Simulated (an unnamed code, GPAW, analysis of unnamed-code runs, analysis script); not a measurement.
Records of electronic-structure calculations. Some values are withheld and marked by numbers in brackets.

## Where H_i puts its levels in Be3N2 (P6_3/mmc) (GPAW)

The cell holds 121 atoms: 72 Be, 48 N and 1 H. Cell: a = 9.829 Å, b = 9.829 Å, c = 9.710 Å, α = 90.0°, β = 90.0°, γ = 120.0°. It derives from Be3N2 (space group P6_3/mmc). Nearest the centre at fractional (0.500, 0.583, 0.539): N112 at 0.94 Å, H121 at 0.99 Å, Be94 at 1.10 Å, Be101 at 1.84 Å, Be42 at 1.85 Å, N118 at 2.20 Å, N113 at 2.21 Å, N54 at 2.21 Å. The cell carries charge +1.

| Item | Value |
| --- | --- |
| method | GPAW plane-wave PAW DFT, PBEsol; relaxation of all atoms of a defect supercell at fixed charge in a uniform background (and 2 further levels or steps) |
| program | GPAW 26.7.0 and analysis script |
| settings of one run | k points one point (1/4, 1/4, 1/4), mode pw, nbands 200, convergence density: 1e-05, forces: 0.001, cutoff 550 eV, twin task dl-a1999ccf3065353f, cell from the host's, relaxed in a run of its own |
| cost | 3 runs, 20 min in all on 4 MPI ranks of Arm Neoverse V1, shared host (the runs of this entry) |
| notes | The cell carries charge +1 in a uniform background. Where such a step puts a carrier into a host band, it costs more at these k-points than at the band edge (no band-filling term is applied), and its value means little; where the carrier stays bound, the too small gap or a large relaxation puts the step outside. What this leaves open: one k-point off the zone centre stands for the whole zone; PBEsol makes the gap too small and tends to spread out bound carriers. |
| gap of the host | [2] |
| level (plus 1/minus 1) | [1] |
| formation energy at charge plus 1, Fermi level at the valence top, the exchanged atoms from their elements | -0.06 eV |

Q: Give the missing entries.

[1] level (plus 1/minus 1) (Be72HN48 (H_i)): 2.27 eV above the valence top. With GPAW, H_i has (+1/−1) at 2.27 eV above the valence top, in a gap of 3.24 eV (charges −1 to +1 were run).
[2] gap of the host (Be3N2): 3.24 eV. With GPAW, H_i has (+1/−1) at 2.27 eV above the valence top, in a gap of 3.24 eV (charges −1 to +1 were run).

[Hosts, paths, dates, database ids (printed as entryN), source tags and the programs' standing remarks are cut or masked in the printed files.]
